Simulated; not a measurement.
# ThTi2O6 (C2/m): V_O (site 1), q = −1

Aim: the structure, spin and electronic states of V_O (site 1) in ThTi2O6 (C2/m) with charge −1. The model is a cell of 36 host atoms with 1 O taken out.

Program: an electronic-structure code. Level of theory: plane-wave PAW DFT, r2SCAN; relaxation and single points of a defect supercell at fixed charge in a uniform background. Results are calculated unless marked as measured.

### 1. Set-up

The cell holds 35 atoms: 4 Th, 8 Ti and 23 O. Its edges and angles: a = 8.019 Å, b = 8.903 Å, c = 10.567 Å, α = 47.7°, β = 103.1°, γ = 77.1°. It derives from ThTi2O6 (space group C2/m). Nearest the centre at fractional (0.332, 0.356, 0.668): Ti6 at 1.85 Å, Ti10 at 2.05 Å, Th4 at 2.32 Å, O26 at 2.46 Å, O14 at 2.72 Å, O22 at 2.76 Å, O17 at 2.96 Å, O20 at 2.96 Å. The cell carries charge −1.

Screening for the image-charge correction: ε∞ = principal values (5.17, 5.68, 5.77), ε0 = principal values (19.82, 32.71, 40.56), from a response run on this crystal (DFPT, PBEsol) at that run's own cell.

The cell's shortest repeat is 7.6 Å.

The total moment is held at 1 μB.

### 2. Relaxing the atoms, r2SCAN

Random displacements of about 0.05 Å break the site symmetry at the start, so that the relaxation can reach a distorted minimum if there is one. Forces are taken at the zone centre alone. The cell holds 1 electron more than the neutral one, with a uniform background that keeps it neutral on the whole. The electron count is odd, so at least one spin is unpaired; this run locks the moment at 1 μB.

Contents of qm1_M1.relax/input.yaml:

```yaml
crystal:
  lattice:
    - [-3.42962746, 3.82251695, 6.15905317]
    - [6.42191203, 0.0, 6.16558432]
    - [9.85153949, 3.82251695, 0.00653115]
  atoms:
    - { symbol: Th, position: [0.0, 0.0, 0.0] }
    - { symbol: Th, position: [0.0, 0.0, 0.5] }
    - { symbol: Th, position: [0.5, 0.5, 0.0] }
    - { symbol: Th, position: [0.5, 0.5, 0.5] }
    - { symbol: Ti, position: [0.21484676, 0.3912715, 0.28515324] }
    - { symbol: Ti, position: [0.21484676, 0.3912715, 0.78515324] }
    - { symbol: Ti, position: [0.71484676, 0.8912715, 0.28515324] }
    - { symbol: Ti, position: [0.71484676, 0.8912715, 0.78515324] }
    - { symbol: Ti, position: [0.28515324, 0.1087285, 0.21484676] }
    - { symbol: Ti, position: [0.28515324, 0.1087285, 0.71484676] }
    - { symbol: Ti, position: [0.78515324, 0.6087285, 0.21484676] }
    - { symbol: Ti, position: [0.78515324, 0.6087285, 0.71484676] }
    - { symbol: O, position: [0.43677657, 0.15761026, 0.06322343] }
    - { symbol: O, position: [0.43677657, 0.15761026, 0.56322343] }
    - { symbol: O, position: [0.93677657, 0.65761026, 0.06322343] }
    - { symbol: O, position: [0.93677657, 0.65761026, 0.56322343] }
    - { symbol: O, position: [0.06322343, 0.34238974, 0.43677657] }
    - { symbol: O, position: [0.06322343, 0.34238974, 0.93677657] }
    - { symbol: O, position: [0.56322343, 0.84238974, 0.43677657] }
    - { symbol: O, position: [0.56322343, 0.84238974, 0.93677657] }
    - { symbol: O, position: [0.27297369, 0.61691241, 0.22702631] }
    - { symbol: O, position: [0.27297369, 0.61691241, 0.72702631] }
    - { symbol: O, position: [0.77297369, 0.11691241, 0.22702631] }
    - { symbol: O, position: [0.77297369, 0.11691241, 0.72702631] }
    - { symbol: O, position: [0.16787315, 0.14419577, 0.33212685] }
    - { symbol: O, position: [0.16787315, 0.14419577, 0.83212685] }
    - { symbol: O, position: [0.66787315, 0.64419577, 0.33212685] }
    - { symbol: O, position: [0.66787315, 0.64419577, 0.83212685] }
    - { symbol: O, position: [0.33212685, 0.35580423, 0.16787315] }
    - { symbol: O, position: [0.33212685, 0.35580423, 0.66787315] }
    - { symbol: O, position: [0.83212685, 0.85580423, 0.16787315] }
    - { symbol: O, position: [0.83212685, 0.85580423, 0.66787315] }
    - { symbol: O, position: [0.22702631, 0.88308759, 0.27297369] }
    - { symbol: O, position: [0.22702631, 0.88308759, 0.77297369] }
    - { symbol: O, position: [0.72702631, 0.38308759, 0.27297369] }
    - { symbol: O, position: [0.72702631, 0.38308759, 0.77297369] }
  supercell: [1, 1, 1]
  defects: [{ vacancy: 29 }]
total_charge: -1
basis:
  ecutwfc: 500
  xc_grid: 2
hamiltonian:
  xc: r2scan
kpoints:
  mp_grid: { grid: [1, 1, 1] }
magnetization:
  spin_polarized: true
  initial_magnetization: 1
  spin_locking: { lock_magnetization: hard }
scf:
  occupations: { method: fixed }
  max_iter: 60
output:
  forces: true
  charged_corrections:
    epsilon: [[5.55, 0.0, 0.29], [0.0, 5.68, 0.0], [0.29, 0.0, 5.39]]
    static_epsilon: [[24.63, 0.0, 6.23], [0.0, 40.56, 0.0], [6.23, 0.0, 27.9]]
relax:
  f_tol: 0.01
  max_steps: 80
  random_displacement: { amplitude: 0.05, seed: 7277 }
checkpoint:
  write: "../qm1_M1.relax.run"
  compress: false
  write_wavefunctions: true
  write_every: 100000
```

Launch:

```console
$ dft run input.yaml --threads 4 --pin off --max-ram 7536MiB --backend cpu --events-out ev --progress --plain --runs-dir out
```

Numbers of over 12 decimals in the logs are rounded to 6 here.

What it wrote:

```text
[... repeated set-up lines and file paths are left out, and long positions are rounded to six places ...]
Warning: This run holds its total moment fixed (magnetization.spin_locking.lock_magnetization: hard) and mixes its density by anderson or broyden (scf.mixing.algorithm, typed or taken by auto). [...]
Engine: dft, aarch64-unknown-linux-gnu
Pseudopotentials: kind: paw
Pseudopotential: Th, paw, valence charge 12, recommended cutoff 500 eV (meta_gga), Th.paw
Pseudopotential: Ti, paw, valence charge 12, recommended cutoff 500 eV (meta_gga), Ti.paw
Pseudopotential: O, paw, valence charge 6, recommended cutoff 500 eV (meta_gga), O.paw
Functional definition: r2SCAN
  parameter k0 = 0.174
  parameter k1 = 0.065
  parameter a1 = 4.9479
  exchange = r2scan_x(k0 = k0, k1 = k1, a1 = a1)
  correlation = r2scan_c
Crystal: 35 atoms, lattice volume = 464.043 Å³
Basis set: ecut = 500 eV, 11805 PW (Γ), exchange–correlation on 120×144×160 points (8 copies of the dense FFT grid, shifted against one another)
Bands: 177, of which v1, the nominal top of the filled ones, is band 142 counted from 1 (141 counted from 0)
Symmetry: 1 space group operations
k-points: 1
Non-local potential: Th, projectors of the file, l = 0: 3, l = 1: 2, l = 2: 2, l = 3: 3
Non-local potential: Ti, projectors of the file, l = 0: 3, l = 1: 2, l = 2: 3, l = 3: 1
Non-local potential: O, projectors of the file, l = 0: 2, l = 1: 2, l = 2: 1
PAW form: soft (Blöchl's): semilocal exchange-correlation on the pseudo side does not see the compensation charge
PAW frozen core: Th, regenerated for the run's functional (the file was generated under x = pbe(κ = 0.804, μ = 0.219515), c = pbe(β = 0.066725))
PAW frozen core: Ti, regenerated for the run's functional (the file was generated under x = pbe(κ = 0.804, μ = 0.219515), c = pbe(β = 0.066725))
PAW frozen core: O, regenerated for the run's functional (the file was generated under x = pbe(κ = 0.804, μ = 0.219515), c = pbe(β = 0.066725))
PAW one-centre angular grid: Th, 974 points (default); XC on 160 Gauss nodes
PAW one-centre angular grid: Ti, 590 points (default); XC on 160 Gauss nodes
PAW one-centre angular grid: O, 302 points (default); XC on 160 Gauss nodes
Initial density: superposition of atomic densities (chi_scale 0.1, normalization cell, long waves kept (reshape's long-wave potential 0.15 eV rms))
Starting moments: Σ|m| = 1 μB on 35 of 35 sites
Initial wavefunctions: pseudopotential atomic-orbital guess
Functional: x = r2scan, c = r2scan; τ floored in thin density (d = 2e-4 eV/Å³)
SCF iter   1: F=—  HF=-86143.341438 eV  |F-HF|=—  |Δ(HF+E_count)|=         —  Δρ=3.31e-2 (↑3.31e-2 ↓3.19e-2)  dr2=2.56e1  dr2_τ=8.49e-1  dr2_m=2.00e-1  M=1.000 μB ∫|m|=1.070 μB  β_m=1.20  ethr=3.10e-3  ⟨swp⟩=5.0  Hψ=1140  notcnv=0  defer=62
preconditioner: auto → Resta (q_TF=auto, 2.512 Å⁻¹)  ε∞=5.3  [insulator: Δε(μ)=0.247 eV  Ē_g=12.059 eV  n_scr=126 (ndim 8)  ℏωp=25.0 eV  f_vac=0.000  ε∞_Penn≈5.3]
spin=Collinear: Resta preconditioning applied to the charge; magnetization (m = ρ↑ − ρ↓) channel mixes plain (no charge-response kernel on spin).
SCF iter   2: F=—  HF=-86141.929044 eV  |F-HF|=—  |Δ(HF+E_count)|=    1.41e0  Δρ=2.15e-2 (↑2.15e-2 ↓2.01e-2)  dr2=8.85e0  dr2_τ=1.18e-1  dr2_m=1.13e-1  M=1.000 μB ∫|m|=1.153 μB  β_m=1.20  ethr=3.10e-3  ⟨swp⟩=3.5  Hψ=581  notcnv=0  defer=64  κ⁻¹=1.0e0(r=1)
SCF iter   3: F=—  HF=-86142.534610 eV  |F-HF|=—  |Δ(HF+E_count)|=   6.06e-1  Δρ=1.50e-2 (↑1.50e-2 ↓1.44e-2)  dr2=3.91e0  dr2_τ=4.71e-2  dr2_m=2.80e-2  M=1.000 μB ∫|m|=1.193 μB  β_m=1.20  ethr=3.10e-3  ⟨swp⟩=2.0  Hψ=504  notcnv=0  defer=65  κ⁻¹=2.0e-1(r=2)
SCF iter   4: F=—  HF=-86142.816216 eV  |F-HF|=—  |Δ(HF+E_count)|=   2.82e-1  Δρ=1.11e-2 (↑1.11e-2 ↓9.45e-3)  dr2=2.01e0  dr2_τ=2.04e-2  dr2_m=3.68e-2  M=1.000 μB ∫|m|=1.233 μB  β_m=1.20  ethr=1.38e-3  ⟨swp⟩=2.0  Hψ=352  notcnv=0  defer=64  κ⁻¹=5.7e-2(r=3)
SCF iter   5: F=—  HF=-86142.816232 eV  |F-HF|=—  |Δ(HF+E_count)|=   1.59e-5  Δρ=6.14e-3 (↑5.85e-3 ↓6.14e-3)  dr2=6.81e-1  dr2_τ=8.40e-3  dr2_m=1.69e-2  M=1.000 μB ∫|m|=1.283 μB  β_m=1.20  ethr=7.10e-4  ⟨swp⟩=3.0  Hψ=691  notcnv=0  defer=63  κ⁻¹=4.9e-2(r=4)
SCF iter   6: F=—  HF=-86142.883109 eV  |F-HF|=—  |Δ(HF+E_count)|=   6.69e-2  Δρ=8.11e-3 (↑8.11e-3 ↓2.38e-3)  dr2=6.18e-1  dr2_τ=8.82e-3  dr2_m=6.70e-2  M=1.000 μB ∫|m|=1.365 μB  β_m=1.20  ethr=2.41e-4  ⟨swp⟩=2.0  Hψ=458  notcnv=0  defer=64  κ⁻¹=5.7e-3(r=5)
SCF iter   7: F=—  HF=-86142.870917 eV  |F-HF|=—  |Δ(HF+E_count)|=   1.22e-2  Δρ=2.12e-3 (↑2.12e-3 ↓1.93e-3)  dr2=7.64e-2  dr2_τ=9.94e-4  dr2_m=1.20e-3  M=1.000 μB ∫|m|=1.353 μB  β_m=1.20  ethr=2.18e-4  ⟨swp⟩=3.0  Hψ=923  notcnv=0  defer=65  κ⁻¹=2.6e-3(r=6)
SCF iter   8: F=—  HF=-86142.880744 eV  |F-HF|=—  |Δ(HF+E_count)|=   9.83e-3  Δρ=2.85e-3 (↑2.85e-3 ↓1.31e-3)  dr2=8.19e-2  dr2_τ=1.21e-3  dr2_m=7.48e-3  M=1.000 μB ∫|m|=1.359 μB  β_m=1.20  ethr=2.70e-5  ⟨swp⟩=3.0  Hψ=535  notcnv=0  defer=67  κ⁻¹=2.0e-3(r=7)
SCF iter   9: F=—  HF=-86142.885481 eV  |F-HF|=—  |Δ(HF+E_count)|=   4.74e-3  Δρ=1.06e-3 (↑1.06e-3 ↓9.75e-4)  dr2=1.47e-2  dr2_τ=2.50e-4  dr2_m=2.15e-4  M=1.000 μB ∫|m|=1.366 μB  β_m=1.20  ethr=2.70e-5  ⟨swp⟩=2.5  Hψ=370  notcnv=0  defer=67  κ⁻¹=3.4e-4(r=8)
SCF iter  10: F=—  HF=-86142.891534 eV  |F-HF|=—  |Δ(HF+E_count)|=   6.05e-3  Δρ=8.70e-4 (↑8.70e-4 ↓4.55e-4)  dr2=7.46e-3  dr2_τ=1.05e-4  dr2_m=6.41e-4  M=1.000 μB ∫|m|=1.376 μB  β_m=1.20  ethr=5.18e-6  ⟨swp⟩=2.0  Hψ=436  notcnv=0  defer=67  κ⁻¹=6.5e-4(r=8)
SCF iter  11: F=—  HF=-86142.892996 eV  |F-HF|=—  |Δ(HF+E_count)|=   1.46e-3  Δρ=2.92e-4 (↑2.92e-4 ↓2.30e-4)  dr2=9.89e-4  dr2_τ=1.79e-5  dr2_m=4.10e-5  M=1.000 μB ∫|m|=1.381 μB  β_m=1.20  ethr=2.64e-6  ⟨swp⟩=2.0  Hψ=436  notcnv=0  defer=67  κ⁻¹=1.6e-4(r=8)
SCF iter  12: F=—  HF=-86142.893129 eV  |F-HF|=—  |Δ(HF+E_count)|=   1.33e-4  Δρ=2.16e-4 (↑2.16e-4 ↓1.39e-4)  dr2=5.01e-4  dr2_τ=8.26e-6  dr2_m=2.81e-5  M=1.000 μB ∫|m|=1.383 μB  β_m=1.20  ethr=3.49e-7  ⟨swp⟩=2.0  Hψ=462  notcnv=0  defer=66  κ⁻¹=5.8e-5(r=8)
SCF iter  13: F=—  HF=-86142.893267 eV  |F-HF|=—  |Δ(HF+E_count)|=   1.39e-4  Δρ=1.15e-4 (↑1.15e-4 ↓6.83e-5)  dr2=1.29e-4  dr2_τ=2.25e-6  dr2_m=1.00e-5  M=1.000 μB ∫|m|=1.385 μB  β_m=1.20  ethr=1.77e-7  ⟨swp⟩=2.0  Hψ=469  notcnv=0  defer=67  κ⁻¹=2.2e-5(r=8)
SCF iter  14: F=—  HF=-86142.893312 eV  |F-HF|=—  |Δ(HF+E_count)|=   4.47e-5  Δρ=3.46e-5 (↑3.26e-5 ↓3.46e-5)  dr2=1.50e-5  dr2_τ=2.83e-7  dr2_m=5.00e-7  M=1.000 μB ∫|m|=1.387 μB  β_m=1.20  ethr=4.57e-8  ⟨swp⟩=3.0  Hψ=546  notcnv=0  defer=67  κ⁻¹=8.5e-6(r=8)
[...]
SCF iter   1: F=—  HF=-86143.811897 eV  |F-HF|=—  |Δ(HF+E_count)|=         —  Δρ=8.98e-7 (↑8.98e-7 ↓8.35e-7)  dr2=1.22e-8  dr2_τ=1.74e-10  dr2_m=1.87e-10  M=1.000 μB ∫|m|=1.306 μB  β_m=1.20  ethr=4.28e-12  ⟨swp⟩=1.0  Hψ=986  notcnv=0
SCF iter   2: F=-86143.811897 eV  HF=-86143.811897 eV  |F-HF|=3.58e-9  |Δ(HF+E_count)|=   2.27e-9  Δρ=6.79e-7 (↑6.79e-7 ↓6.29e-7)  dr2=7.24e-9  dr2_τ=9.11e-11  dr2_m=1.16e-10  M=1.000 μB ∫|m|=1.306 μB  ethr=4.28e-12  ⟨swp⟩=2.0  Hψ=644  notcnv=0
SCF 9 converged in 2 iterations: F = -86143.811897 eV  dr2 = 7.24e-9
NSCF: frozen V_eff on 1 k-points
the band table was solved once a step of the walk had ended and its energy, with any forces and stress, was formed, with the checks that follow a solve (1270 applications of the Hamiltonian). They found nothing against the state; [...]
SCF converged after 2 iterations
Stability not checked: this state was not tested for a lower state beside it, because the mixer in use, unlike msr1, does not test its closes by its own steps (another_mixer; see scf.mixing.algorithm and scf.lower_state_search)
Magnetization: 1.0000 μB (142.0000 up, 141.0000 down)
Absolute magnetization: 1.3087 μB (∫|ρ↑−ρ↓|, with the PAW one-centre terms)
Spin contamination: 0.0067 ħ² per cell (⟨S²⟩ above its minimum at these occupations)
Per-site moments (μB) at R_I (Å): [(0.00319627, 0.958954), (0.00141136, 0.954470), (0.00141041, 0.954415), [... 32 left out ...]
Free energy (F): -86143.811897 eV
Harris-Foulkes:  -86143.811897 eV  (|F-HF|=3.58e-9)
Internal energy: -86143.811897 eV  (E = F + TS)
E sigma→0 (E₀):  -86143.811897 eV
Fermi energy:    11.398103 (↑ 11.398103, ↓ 10.882495) eV
--- Per-component energies (eV) ---
  E_band       = -2000.156954
  E_kinetic    = 7172.892914
  E_local      = -19631.859674  (includes V_loc(G=0)·N_el)
  E_nonlocal   = 1740.569140
  E_hartree    = 7598.281237
  E_xc         = -3952.364717
  E_vxc        = -4317.090066  (∫ρ·V_xc dr)
  E_paw        = -60417.658533  (= ΣΔE_a)
  E_vpaw       = -2433.315782  (= ΣTr[D̂ρ^β])
  E_aug_tail   = 0.024461  (compensation charges beyond the density's cutoff)
  E_vtau       = 272.057677  (kinetic-family band-sum trace: ∫τ·v_τ [+ j·A + Jᵃ·Aᵃ] dr)
  E_ewald      = -18651.525623
  E_core_change = -2.171101  (= ΣΔE_core)
  E_smearing   = -0.000000  (= −TS)
  E_closure    = -0.000000  (closes the sum)
  E_deformation_potential = -18.196617  (in the stress; not in F)
  Σ components = -86143.811897   (vs F -86143.811897, Δ=0.00e0)
--- Forces (eV/Å), atoms counted from 1 ---
  atom   1  Th     0.00022252     0.00021797     0.00283434
  atom   2  Th    -0.00137774     0.00484446    -0.00133386
  atom   3  Th    -0.00166568    -0.00345519    -0.00128559
  atom   4  Th    -0.00026306     0.00048158     0.00095624
  atom   5  Ti    -0.00321491     0.00061044    -0.00023423
  atom   6  Ti     0.00643413     0.00046979    -0.00400149
  atom   7  Ti     0.00475910    -0.00041996    -0.00371894
  atom   8  Ti    -0.00416898    -0.00115208    -0.00098406
  atom   9  Ti    -0.00202711    -0.00289528     0.00494789
  atom  10  Ti    -0.00241640     0.00108365    -0.00369444
  atom  11  Ti     0.00284528    -0.00092184    -0.00218857
  atom  12  Ti    -0.00108219     0.00248861     0.00577303
  atom  13  O     -0.00479381     0.00057606     0.00134692
  atom  14  O      0.00240132     0.00013095     0.00164645
  atom  15  O      0.00031829    -0.00036156    -0.00048784
  atom  16  O     -0.00457140    -0.00167680     0.00073675
  atom  17  O      0.00376982     0.00012795    -0.00173210
  atom  18  O     -0.00493850    -0.00004025    -0.00018088
  atom  19  O     -0.00367590     0.00164346    -0.00075557
  atom  20  O      0.00251384     0.00190439    -0.00202286
  atom  21  O     -0.00074459     0.00042596     0.00100813
  atom  22  O      0.00414956     0.00057482     0.00116384
  atom  23  O     -0.00102040    -0.00107266    -0.00189535
  atom  24  O     -0.00129361    -0.00000021     0.00113261
  atom  25  O      0.00480152     0.00073114    -0.00312274
  atom  26  O     -0.00304435    -0.00179444     0.00511848
  atom  27  O     -0.00346958    -0.00064048     0.00439869
  atom  28  O      0.00388157    -0.00022749    -0.00243489
  atom  29  O      0.00207922    -0.00001461     0.00328802
  atom  30  O      0.00306181    -0.00010598    -0.00457214
  atom  31  O      0.00259406    -0.00079572     0.00366843
  atom  32  O     -0.00179280    -0.00008656    -0.00521799
  atom  33  O      0.00059308    -0.00131710     0.00241954
  atom  34  O      0.00051391     0.00006711     0.00411054
  atom  35  O     -0.00117601    -0.00027836    -0.00514039
  max |Σ_I F_I| component: 1.80e-3 eV/Å
--- Charged-cell corrections in eV (Makov–Payne, q = -1.000 e, ε = [[24.630, 0.000, 6.230], [0.000, 40.560, 0.000], [6.230, 0.000, 27.900]]) ---
  F (periodic)     = -86143.811897  (uncorrected; the corrections below are reported, never added to it)
  E_corr1          = +0.086993  (monopole, q²α_M/2ε̄L, of the cell on which ε is isotropic)
  F Makov-Payne    = -86143.724904  (F + E_corr1; no measured alignment; for a localised charge, not one spread in a band: unchecked)
  no potential alignment in this run, which stands beside a crystal: run the host's input off dft write-host-input, and read the two finished runs by dft place-levels (neither reads a slab, a wire or a sheet, whose cell leaves a vacuum)
--- Band table (eV) ---
  k-point 0 ↑: bands = ["-50.3077", "-50.2676", "-50.2654", "-50.1386", [... 169 left out ...] "14.0533", "14.0889", "14.1048", "14.1297"]
  k-point 0 ↓: bands = ["-50.2237", "-50.1616", "-50.1595", "-49.8930", [... 169 left out ...] "14.0791", "14.1091", "14.1242", "14.1412"]
--- Relaxed structure (8 steps of the walk, 8 accepted, 0 SCFs on fresh bases) ---
  F+E_penalty+E_count = -86143.81189711 eV   max|allowed force component| = 6.500e-3 eV/Å
  atoms:
    - { symbol: Th, position: [-0.002840, 0.009787, 0.001476] }
    - { symbol: Th, position: [0.004171, -0.009618, 0.498271] }
    - { symbol: Th, position: [0.500360, 0.494125, -0.005555] }
    - { symbol: Th, position: [0.493367, 0.501524, 0.505242] }
    - { symbol: Ti, position: [0.212636, 0.399803, 0.282604] }
    - { symbol: Ti, position: [0.213727, 0.388915, 0.784864] }
    - { symbol: Ti, position: [0.714540, 0.888554, 0.284120] }
    - { symbol: Ti, position: [0.716046, 0.896403, 0.786022] }
    - { symbol: Ti, position: [0.284678, 0.113168, 0.214994] }
    - { symbol: Ti, position: [0.283285, 0.105247, 0.715370] }
    - { symbol: Ti, position: [0.781510, 0.602859, 0.217130] }
    - { symbol: Ti, position: [0.783636, 0.614192, 0.713972] }
    - { symbol: O, position: [0.436937, 0.165095, 0.062416] }
    - { symbol: O, position: [0.434525, 0.180214, 0.564087] }
    - { symbol: O, position: [0.936459, 0.658931, 0.062184] }
    - { symbol: O, position: [0.936214, 0.665749, 0.561734] }
    - { symbol: O, position: [0.062142, 0.342880, 0.436317] }
    - { symbol: O, position: [0.055066, 0.330053, 0.943570] }
    - { symbol: O, position: [0.562278, 0.839724, 0.436331] }
    - { symbol: O, position: [0.562320, 0.842831, 0.936455] }
    - { symbol: O, position: [0.269937, 0.627377, 0.222812] }
    - { symbol: O, position: [0.290317, 0.610642, 0.708256] }
    - { symbol: O, position: [0.779788, 0.113116, 0.218937] }
    - { symbol: O, position: [0.775810, 0.121516, 0.728677] }
    - { symbol: O, position: [0.175458, 0.143129, 0.339515] }
    - { symbol: O, position: [0.168516, 0.148919, 0.830305] }
    - { symbol: O, position: [0.662479, 0.638589, 0.336232] }
    - { symbol: O, position: [0.659068, 0.659514, 0.823148] }
    - { symbol: O, position: [0.331181, 0.360840, 0.165860] }
    - { symbol: O, position: [0.830038, 0.849098, 0.168629] }
    - { symbol: O, position: [0.832822, 0.859187, 0.667508] }
    - { symbol: O, position: [0.225637, 0.878435, 0.281145] }
    - { symbol: O, position: [0.225319, 0.869091, 0.773392] }
    - { symbol: O, position: [0.728078, 0.374136, 0.270479] }
    - { symbol: O, position: [0.717473, 0.386584, 0.772999] }
```

It took 2.3 min on 4 threads of Arm Neoverse V1, shared host; peak memory 1.3 GiB.

Step by step:

```tsv
step	energy less that of the first step (eV)	largest force component (eV/Å)
1	0.0000	1.3029
2	-0.5754	1.2038
3	-0.6996	0.8222
4	-0.8860	0.3421
5	-0.9140	0.1248
6	-0.9176	0.0341
7	-0.9184	0.0203
8	-0.9186	0.0065
```

The atoms that moved most (Å, from the sites as typed, ahead of the random displacement, the mean shift of all atoms taken out):

```tsv
atom	dx	dy	dz	length
O22	-0.286	0.000	0.068	0.294
O14	0.160	0.000	0.125	0.204
O23	-0.128	0.000	0.018	0.130
O18	0.015	0.000	-0.127	0.127
O33	-0.081	0.000	-0.097	0.126
Th3	-0.095	-0.015	-0.034	0.102
Th2	-0.094	0.015	-0.034	0.101
O34	-0.087	0.000	-0.049	0.099
```

Final coordinates:

```xyz
35
Lattice="-3.4296 3.8225 6.1591 6.4219 0.0000 6.1656 9.8515 3.8225 0.0065" Properties=species:S:1:pos:R:3 pbc="T T T"
Th    0.0871   -0.0052    0.0429
Th    4.8327    1.9206   -0.0304
Th    1.4025    1.8914    6.1283
Th    6.5061    3.8172    6.1342
Ti    4.6223    1.8931    3.7765
Ti    9.4967    3.8171    3.7194
Ti    6.0546    3.8174    9.8812
Ti   11.0444    5.7417    9.9422
Ti    1.8684    1.9100    2.4525
Ti    6.7518    3.8174    2.3983
Ti    3.3303    3.8173    8.5318
Ti    8.2904    5.7246    8.6180
O     0.1766    1.9088    3.7094
O     5.2242    3.8172    3.7911
O     1.6325    3.8173    9.8308
O     6.5985    5.7259    9.8746
O     6.2872    1.9054    2.4996
O    11.2263    3.8173    2.3803
O     7.7628    3.8172    8.6433
O    12.7096    5.7291    8.6660
O     5.2982    1.8835    5.5322
O     9.9032    3.8171    5.5577
O     0.2089    3.8176    5.5016
O     5.2982    5.7509    5.5322
O     3.6622    1.9685    1.9653
O     8.5582    3.8180    1.9615
O     5.1413    3.8176    8.0197
O    10.0843    5.6658    8.1309
O     2.8154    1.8999    4.2656
O     4.2674    3.8174   10.3485
O     9.2373    5.7350   10.4311
O     7.6371    1.9372    6.8076
O    12.4276    3.8176    6.7513
O     2.5703    3.8170    6.7928
O     7.6372    5.6974    6.8075
```

The largest force component ends at 0.0065 eV/Å, within the tolerance of 0.01 eV/Å. The energy fell by 0.92 eV, counted from the randomly displaced start.

The atoms nearest to the centre after the run:

```tsv
atom	distance (Å)
Ti6	1.847
Ti10	2.086
Th4	2.250
O26	2.429
O14	2.542
O22	2.543
O20	2.957
O17	2.964
```

[end of part 1 of 2]

[Logs are printed without paths, hosts, clocks, repeated set-up lines and the standing remarks that a program may print on its own settings, such as how far it seeks lower states.]

[Hosts, paths, dates, database ids (printed as entryN), source tags and the programs' standing remarks are cut or masked in the printed files.]

[A defect's name tells the site on which it was built; relaxed atoms can leave that site.]

[For some hosts the program warned that the k-mesh of the response run may be too coarse for force constants and the static dielectric constant; such warnings are not shown here.]
